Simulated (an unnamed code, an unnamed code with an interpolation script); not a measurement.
**Settings in Wannier-interpolated G0W0: GaS (P6_3/mmc)**

Aim: vary the Wannier model and the GW settings for GaS (P6_3/mmc) and see what the interpolated bands lose.

Main program and level: unnamed code; maximally localised Wannier functions, LDA, plane waves, PAW; PAW set soft_1.

Report form: the programs' logs are mostly left out.

### 1. The structure

The structure is hexagonal, space group P6_3/mmc (No. 194). Conventional cell: a = 3.585 Å, b = 3.585 Å, c = 15.500 Å, α = 90.00°, β = 90.00°, γ = 120.00°. Nearest to Ga lie 3 S at 2.34 Å and 1 Ga at 2.48 Å. S has 3 Ga at 2.34 Å nearest. Farther neighbours and most contacts between anions are not listed.

The cell and positions come from the Crystallography Open Database and are kept as given unless a step says otherwise.

### 2. Wannier model on 12×12×4

Localised functions give a small Hamiltonian that interpolates between mesh points at no cost.

Input file input.yaml:

```yaml
crystal:
  lattice:
    - [3.585, 0.0, 0.0]
    - [-1.7925, 3.1047010726, 0.0]
    - [0.0, 0.0, 15.5]
  atoms:
    - { symbol: Ga, position: [0.3333333333, 0.6666666667, 0.17] }
    - { symbol: Ga, position: [0.6666666667, 0.3333333333, 0.67] }
    - { symbol: Ga, position: [0.3333333333, 0.6666666667, 0.33] }
    - { symbol: Ga, position: [0.6666666667, 0.3333333333, 0.83] }
    - { symbol: S, position: [0.3333333333, 0.6666666667, 0.6] }
    - { symbol: S, position: [0.6666666667, 0.3333333333, 0.1] }
    - { symbol: S, position: [0.3333333333, 0.6666666667, 0.9] }
    - { symbol: S, position: [0.6666666667, 0.3333333333, 0.4] }
kpoints:
  mp_grid: { grid: [6, 6, 2] }
hamiltonian:
  xc: lda
  pseudopotentials: { kind: paw, paw: { folder: soft_1 }, xc_functional: pbe }
scf:
  occupations: { method: fixed }
  n_extra_bands: 91
output:
  wannier:
    kmesh: [12, 12, 4]
    projections:
      - { species: Ga, l: s, shell: 4 }
      - { species: Ga, l: p, shell: 4 }
      - { species: S, l: p, shell: 3 }
    minimise: true
    write_hr: true
    seedname: w
    conv_tol: 1.0e-06
    max_iter: 20000
    stability_check: false
    disentanglement:
      window: [-1.71, 16.25]
      frozen_window: [-1.71, 10.5]
      conv_tol: 1.0e-08
```

Run with:

```
> dft run input.yaml --threads 3 --pin off --max-ram 92160MiB --backend cuda --events-out ev --progress --plain --runs-dir out --devices 1 --max-vram 13GiB
```

It took 2.1 min on 1 × NVIDIA H100 80GB HBM3 (shared by 6 runs) with 3 threads of AMD EPYC 7R13 (Zen 3), shared host; peak memory 2.3 GiB; 2.6 min of CPU time.

Numbers from this step:

| Item | Value |
| --- | --- |
| gauge-invariant spread | 77.25 Å² |
| diagonal spread | 0.6119 Å² |
| off-diagonal spread | 8.785 Å² |
| total spread | 86.64 Å² |
| least projectability | 0.1267 |
| localisation steps | 2966 |
| disentanglement steps | 247 |
| r.m.s. interpolation error | 0.001423 eV |
| r.m.s. error near the gap | 0.001919 eV |

Near the gap the model misses directly solved bands by 1.9 meV r.m.s. and by 18 meV at most in the window tested. This tests the starting bands, not the corrections carried with them.

### 3. Wannier model on 6×6×2

Edit input.yaml of step 2 so:

```diff
@@ -24,3 +24,3 @@
   wannier:
-    kmesh: [12, 12, 4]
+    kmesh: [6, 6, 2]
     projections:
```

The job ended after 31 s (1 × NVIDIA H100 80GB HBM3 (shared by 6 runs) with 3 threads; peak memory 1.1 GiB).

Numbers from this step:

| Quantity | Value |
| --- | --- |
| gauge-invariant spread | 65.07 Å² |
| diagonal spread | 0.5683 Å² |
| off-diagonal spread | 9.459 Å² |
| total spread | 75.10 Å² |
| least projectability | 0.1639 |
| localisation steps | 2054 |
| disentanglement steps | 87 |
| r.m.s. interpolation error | 0.02117 eV |
| r.m.s. error near the gap | 0.02206 eV |

Near the gap the model misses directly solved bands by 22.1 meV r.m.s. and by 167 meV at most in the window tested. This tests the starting bands, not the corrections carried with them.

Frozen up to 4.40 eV; above it the model need not follow the bands. Electronic bands along the path, in eV, zero at the valence-band top; v1 is the highest filled band, c1 the lowest empty one:

| point | v4 | v3 | v2 | v1 | c1 | c2 | c3 | c4 |
| --- | --- | --- | --- | --- | --- | --- | --- | --- |
| Γ | -1.52 | -1.42 | -1.42 | 0.00 | 1.40 | 2.15 | 2.63 | 2.84 |
| halfway | -2.22 | -2.04 | -1.05 | -0.63 | 2.14 | 2.56 | 2.61 | 2.64 |
| M | -2.60 | -2.38 | -2.26 | -1.67 | 1.43 | 1.46 | 1.93 | 2.19 |
| halfway | -2.69 | -2.22 | -2.19 | -1.66 | 2.12 | 2.14 | 2.33 | 2.90 |
| K | -2.38 | -2.38 | -2.00 | -2.00 | 1.64 | 2.20 | 3.01 | 3.01 |
| halfway | -2.68 | -2.32 | -0.98 | -0.79 | 2.83 | 2.97 | 3.09 | 3.20 |
| Γ | -1.52 | -1.42 | -1.42 | 0.00 | 1.40 | 2.15 | 2.63 | 2.84 |
| halfway | -1.43 | -1.43 | -1.30 | -0.26 | 1.58 | 2.09 | 2.65 | 2.80 |
| A | -1.46 | -1.46 | -0.78 | -0.78 | 1.89 | 1.89 | 2.72 | 2.72 |
| halfway | -2.10 | -2.10 | -0.78 | -0.78 | 2.30 | 2.30 | 2.64 | 2.64 |
| L | -2.60 | -2.60 | -1.97 | -1.97 | 1.63 | 1.63 | 1.86 | 1.86 |
| halfway | -2.43 | -2.43 | -1.86 | -1.86 | 2.14 | 2.14 | 2.56 | 2.56 |
| H | -2.58 | -2.58 | -1.86 | -1.86 | 1.88 | 1.88 | 2.89 | 2.89 |
| halfway | -2.74 | -2.74 | -0.84 | -0.84 | 2.94 | 2.94 | 3.11 | 3.11 |
| A | -1.46 | -1.46 | -0.78 | -0.78 | 1.89 | 1.89 | 2.72 | 2.72 |
| jump to L | -2.60 | -2.60 | -1.97 | -1.97 | 1.63 | 1.63 | 1.86 | 1.86 |
| halfway | -2.61 | -2.44 | -2.18 | -1.76 | 1.46 | 1.60 | 1.84 | 2.09 |
| M | -2.60 | -2.38 | -2.26 | -1.67 | 1.43 | 1.46 | 1.93 | 2.19 |
| jump to H | -2.58 | -2.58 | -1.86 | -1.86 | 1.88 | 1.88 | 2.89 | 2.89 |
| halfway | -2.49 | -2.49 | -1.92 | -1.92 | 1.70 | 2.10 | 2.95 | 2.95 |
| K | -2.38 | -2.38 | -2.00 | -2.00 | 1.64 | 2.20 | 3.01 | 3.01 |

The same for Kohn-Sham, solved directly:

| point | v4 | v3 | v2 | v1 | c1 | c2 | c3 | c4 |
| --- | --- | --- | --- | --- | --- | --- | --- | --- |
| Γ | -1.52 | -1.42 | -1.42 | 0.00 | 1.40 | 2.15 | 2.63 | 2.84 |
| M | -2.60 | -2.38 | -2.26 | -1.67 | 1.43 | 1.46 | 1.93 | 2.19 |
| K | -2.38 | -2.38 | -2.00 | -2.00 | 1.64 | 2.20 | 3.01 | 3.01 |
| Γ | -1.52 | -1.42 | -1.42 | 0.00 | 1.40 | 2.15 | 2.63 | 2.84 |
| A | -1.46 | -1.46 | -0.78 | -0.78 | 1.89 | 1.89 | 2.72 | 2.72 |
| L | -2.60 | -2.60 | -1.97 | -1.97 | 1.63 | 1.63 | 1.86 | 1.86 |
| H | -2.58 | -2.58 | -1.86 | -1.86 | 1.88 | 1.88 | 2.89 | 2.89 |
| A | -1.46 | -1.46 | -0.78 | -0.78 | 1.89 | 1.89 | 2.72 | 2.72 |
| L | -2.60 | -2.60 | -1.97 | -1.97 | 1.63 | 1.63 | 1.86 | 1.86 |
| M | -2.60 | -2.38 | -2.26 | -1.67 | 1.43 | 1.46 | 1.93 | 2.19 |
| H | -2.58 | -2.58 | -1.86 | -1.86 | 1.88 | 1.88 | 2.89 | 2.89 |
| K | -2.38 | -2.38 | -2.00 | -2.00 | 1.64 | 2.20 | 3.01 | 3.01 |

### 4. A faulty Wannier input

Edit input.yaml of step 3 so:

```diff
@@ -35,5 +35,2 @@
     stability_check: false
-    disentanglement:
-      window: [-1.71, 16.25]
-      frozen_window: [-1.71, 10.5]
-      conv_tol: 1.0e-08
+    disentanglement: { window: [-1.71, 16.25] }
```

The job ended after 19 s (1 × NVIDIA H100 80GB HBM3 (shared by 6 runs) with 3 threads; peak memory 1.1 GiB; 21 s of CPU time).

This step gave:

* gauge-invariant spread: 61.46 Å²
* diagonal spread: 0.5691 Å²
* off-diagonal spread: 8.582 Å²
* total spread: 70.62 Å²
* least projectability: 0.1592
* localisation steps: 1567
* disentanglement steps: 210
* r.m.s. interpolation error: 0.08376 eV
* r.m.s. error near the gap: 0.1127 eV

No frozen window. The electronic bands at the labelled points (eV, zero at the valence-band top; v1 is the highest filled band, c1 the lowest empty one):

| point | v4 | v3 | v2 | v1 | c1 | c2 | c3 | c4 |
| --- | --- | --- | --- | --- | --- | --- | --- | --- |
| Γ | -1.42 | -1.42 | -1.37 | 0.06 | 1.47 | 2.15 | 2.65 | 2.85 |
| halfway | -2.22 | -2.03 | -0.87 | -0.50 | 2.17 | 2.60 | 2.65 | 2.67 |
| M | -2.60 | -2.38 | -2.02 | -1.38 | 1.47 | 1.47 | 2.01 | 2.19 |
| halfway | -2.69 | -2.22 | -1.96 | -1.39 | 2.16 | 2.19 | 2.30 | 2.95 |
| K | -2.38 | -2.38 | -1.76 | -1.76 | 1.64 | 2.24 | 3.01 | 3.01 |
| halfway | -2.67 | -2.31 | -0.88 | -0.64 | 2.84 | 2.97 | 3.14 | 3.21 |
| Γ | -1.42 | -1.42 | -1.37 | 0.06 | 1.47 | 2.15 | 2.65 | 2.85 |
| halfway | -1.43 | -1.43 | -1.15 | -0.17 | 1.64 | 2.10 | 2.67 | 2.81 |
| A | -1.46 | -1.46 | -0.66 | -0.66 | 1.91 | 1.91 | 2.73 | 2.73 |
| halfway | -2.10 | -2.10 | -0.62 | -0.62 | 2.34 | 2.34 | 2.69 | 2.69 |
| L | -2.59 | -2.59 | -1.71 | -1.71 | 1.65 | 1.65 | 1.91 | 1.91 |
| halfway | -2.42 | -2.42 | -1.62 | -1.62 | 2.17 | 2.17 | 2.63 | 2.63 |
| H | -2.55 | -2.55 | -1.64 | -1.64 | 1.89 | 1.89 | 2.91 | 2.91 |
| halfway | -2.73 | -2.73 | -0.70 | -0.70 | 2.96 | 2.96 | 3.13 | 3.13 |
| A | -1.46 | -1.46 | -0.66 | -0.66 | 1.91 | 1.91 | 2.73 | 2.73 |
| jump to L | -2.59 | -2.59 | -1.71 | -1.71 | 1.65 | 1.65 | 1.91 | 1.91 |
| halfway | -2.61 | -2.44 | -1.94 | -1.48 | 1.47 | 1.65 | 1.89 | 2.12 |
| M | -2.60 | -2.38 | -2.02 | -1.38 | 1.47 | 1.47 | 2.01 | 2.19 |
| jump to H | -2.55 | -2.55 | -1.64 | -1.64 | 1.89 | 1.89 | 2.91 | 2.91 |
| halfway | -2.46 | -2.46 | -1.69 | -1.69 | 1.71 | 2.13 | 2.96 | 2.96 |
| K | -2.38 | -2.38 | -1.76 | -1.76 | 1.64 | 2.24 | 3.01 | 3.01 |

The same for Kohn-Sham, solved directly:

(Unchanged from step 3.)

The fault put into this input: nothing frozen.

### 5. G0W0: 6×6×2 mesh, 719 empty bands, screening to 150 eV, PAW set soft_1 files

Now the one-shot GW correction: screening in the RPA, then the self-energy of the levels asked for.

This step: G0W0 on LDA, plane waves, PAW; PAW set soft_1.

input.yaml, the sections that differ from step 4:

```yaml
scf:
  occupations: { method: fixed }
gw:
  n_empty_bands: 719
  ecut_chi: 150.0
  qp_bands: [v14, c8]
  screening: { model: contour_deformation }
# crystal, kpoints, hamiltonian: as in step 4
# output: removed
```

Elapsed: 4.3 min, on 1 × NVIDIA H100 80GB HBM3 (shared by 6 runs) with 3 threads; peak memory 2.4 GiB.

The G0W0 gap on the mesh is 2.385 eV.

### 6. G0W0: 3×3×1 mesh, 719 empty bands, screening to 150 eV, PAW set soft_1 files

Edit input.yaml of step 5 so:

```diff
@@ -15,3 +15,3 @@
 kpoints:
-  mp_grid: { grid: [6, 6, 2] }
+  mp_grid: { grid: [3, 3, 1] }
 hamiltonian:
```

The job ended after 19 s (1 × NVIDIA H100 80GB HBM3 (shared by 6 runs) with 3 threads; peak memory 1.5 GiB).

The G0W0 gap on the mesh is 2.396 eV.

### 7. G0W0: 6×6×2 mesh, 334 empty bands, screening to 90 eV, PAW set soft_1 files

Edit input.yaml of step 6 so:

```diff
@@ -15,3 +15,3 @@
 kpoints:
-  mp_grid: { grid: [3, 3, 1] }
+  mp_grid: { grid: [6, 6, 2] }
 hamiltonian:
@@ -22,4 +22,4 @@
 gw:
-  n_empty_bands: 719
-  ecut_chi: 150.0
+  n_empty_bands: 334
+  ecut_chi: 90
   qp_bands: [v14, c8]
```

Run time: 85 s. Hardware: 1 × NVIDIA H100 80GB HBM3 (shared by 6 runs) with 3 threads; peak memory 1.6 GiB.

The G0W0 gap on the mesh is 2.281 eV.

### 8. G0W0: 6×6×2 mesh, 719 empty bands, screening to 150 eV, plasmon pole, PAW set soft_1 files

Edit input.yaml of step 7 so:

```diff
@@ -22,5 +22,5 @@
 gw:
-  n_empty_bands: 334
-  ecut_chi: 90
+  n_empty_bands: 719
+  ecut_chi: 150.0
   qp_bands: [v14, c8]
-  screening: { model: contour_deformation }
+  screening: { model: godby_needs }
```

Run time: 6.4 min. Hardware: 1 × NVIDIA H100 80GB HBM3 (shared by 6 runs) with 3 threads; peak memory 7.8 GiB.

The G0W0 gap on the mesh is 2.365 eV.

### 9. Interpolated results

Times are wall times on 1 × NVIDIA H100 80GB HBM3 (shared by 6 runs) with 3 threads of AMD EPYC 7R13 (Zen 3), shared host, good to a factor of about two.

| GW mesh | empty bands | cutoff (eV) | frequency | gap on mesh (eV) | gap over zone (eV) | direct gap (eV) | valence width (eV) | GW time |
| --- | --- | --- | --- | --- | --- | --- | --- | --- |
| 6×6×2 | 719 | 150 | contour deformation | 2.385 | 2.385 | 2.621 | 7.608 | 4.3 min |
| 3×3×1 | 719 | 150 | contour deformation | 2.396 | 2.303 | 2.554 | 7.676 | 19 s |
| 6×6×2 | 334 | 90 | contour deformation | 2.281 | 2.281 | 2.624 | 7.674 | 85 s |
| 6×6×2 | 719 | 150 | plasmon pole | 2.365 | 2.365 | 2.651 | 7.758 | 6.4 min |

### 10. What came out

```yaml
6x6x2_mesh_719_empty_bands_screening_to_150_ev_paw_set_soft_1_files: 2.38 eV
3x3x1_mesh_719_empty_bands_screening_to_150_ev_paw_set_soft_1_files: 2.30 eV
6x6x2_mesh_334_empty_bands_screening_to_90_ev_paw_set_soft_1_files: 2.28 eV
6x6x2_mesh_719_empty_bands_screening_to_150_ev_plasmon_pole_paw_set_soft_1_files: 2.37 eV
```

In words: The largest change, −0.10 eV in the gap over the zone, comes with 6×6×2 mesh, 334 empty bands, screening to 90 eV, PAW set soft_1 files. The first run is a reference, not a converged one, and where a row moves several settings no single cause can be named. Rows on another GW mesh add that mesh's corrections to the bands of the one model. Coarser Wannier mesh (6×6×2): the miss near the gap goes from 2 (the model on 12×12×4) to 22 meV and the total spread from 86.6 to 75.1 Å². Nothing frozen (6×6×2): the miss near the gap goes from 22 (the model on 6×6×2) to 113 meV and the total spread from 75.1 to 70.6 Å². With 3×3×1 mesh, 719 empty bands, screening to 150 eV, PAW set soft_1 files the gap over the zone moves by −0.08 eV and that on the mesh by +0.01 eV. With 6×6×2 mesh, 334 empty bands, screening to 90 eV, PAW set soft_1 files the gap over the zone moves by −0.10 eV and that on the mesh by −0.10 eV. With 6×6×2 mesh, 719 empty bands, screening to 150 eV, plasmon pole, PAW set soft_1 files the gap over the zone moves by −0.02 eV and that on the mesh by −0.02 eV. Gaps over the zone and on the mesh differ where an edge lies off the mesh, or where a GW run starts from another density: the starting gap over the zone is 1.401 eV, on the GW meshes it is 1.401 eV and 1.376 eV. The many-body steps are scalar-relativistic: spin-orbit coupling is not in them.

[Paths, hosts, dates, memory and timing lines, banners, echoed tables and standing remarks are left out of the program output.]

[Logs are printed without paths, hosts, clocks, repeated set-up lines and the standing remarks that a program may print on its own settings, such as how far it seeks lower states.]

[Runs of the session that timed out or met a known fault of the program may be left out.]

[Hosts, paths, dates, database ids (printed as entryN), source tags and the programs' standing remarks are cut or masked in the printed files.]
